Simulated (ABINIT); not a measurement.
Two runs on GaAs (F-43m).

Symmetry: F-43m, No. 216, cubic system. The conventional cell has a = 5.654 Å, b = 5.654 Å, c = 5.654 Å, α = 90.00°, β = 90.00°, γ = 90.00°. Ga has 4 As at 2.45 Å nearest. As has 4 Ga at 2.45 Å nearest. Farther neighbours are not listed.

```xyz
2
Lattice="0.0000 2.8269 2.8269 2.8269 0.0000 2.8269 2.8269 2.8269 0.0000" Properties=species:S:1:pos:R:3 pbc="T T T"
Ga    0.0000    0.0000    0.0000
As    1.4134    1.4134    1.4134
```

The cell and positions come from the Crystallography Open Database and are kept as given unless a step says otherwise.

The first (ABINIT, G0W0 on LDA, norm-conserving files, 4×4×4 mesh, 239 bands, screening to 244.9 eV, Godby-Needs plasmon pole) moved the gap on the mesh from 0.27 eV to 1.09 eV.

Question: What gap does the second give (ABINIT, evGW on LDA, norm-conserving files, 4×4×4 mesh, 239 bands, screening to 244.9 eV, Godby-Needs plasmon pole, carried to self-consistency)?

1.22 eV, that is +0.13 eV from the first. Updating W too weakens the screening and widens the gap further.

The 4×4×4 mesh is coarse for this cell, which bears on the long-range parts of exchange and screening.

On this mesh the RPA ε∞ passes 90, more than nearly any semiconductor shows; a coarse mesh does this where one point with a narrow direct gap carries much weight. The screening is then too strong, and the G0W0 gap should not be taken as the material's.

Wall times in the study that this comes from, which may hold more runs than are used here (ABINIT, LDA, GaAs, 2 atoms, cutoff 45 Ha), all on 4 MPI ranks of Arm Neoverse V1, shared host:

| run | k-mesh | bands | screening cutoff | frequencies | runs | wall time |
| --- | --- | --- | --- | --- | --- | --- |
| SCF | 6×6×6 | – | – | – | 1 | 25 s |
| states at fixed density | 4×4×4 | 247 | – | – | 1 | 2.1 min |
| screening | 4×4×4 | 239 | 9 Ha | plasmon pole | 1 | 4.6 min |
| G0W0 self-energy | 4×4×4 | 239 | 9 Ha | plasmon pole | 1 | 90 s |
| screening, one cycle | 4×4×4 | 239 | 9 Ha | plasmon pole | 4 | 30 s to 4.1 min each |
| evGW self-energy, one cycle | 4×4×4 | 239 | 9 Ha | plasmon pole | 2 | 9.1 min each |

Each time is that of one step. Some steps read the files of earlier runs, which need not all be listed here.

[Paths, hosts, dates, memory and timing lines, banners, echoed tables and standing remarks are left out of the program output.]

[Logs are printed without paths, hosts, clocks, repeated set-up lines and the standing remarks that a program may print on its own settings, such as how far it seeks lower states.]

[Runs of the session that timed out or met a known fault of the program may be left out.]

[Hosts, paths, dates, database ids (printed as entryN), source tags and the programs' standing remarks are cut or masked in the printed files.]

[G0W0 gaps are taken among the corrected bands and points alone; a level outside them can change the order at an edge.]

[Where the unnamed code stands beside ABINIT at settings called matched, ABINIT's density can come from a denser mesh and the files from another edition; pairs whose starting gaps differed by over 0.03 eV were left out, so agreement reads better than it is.]
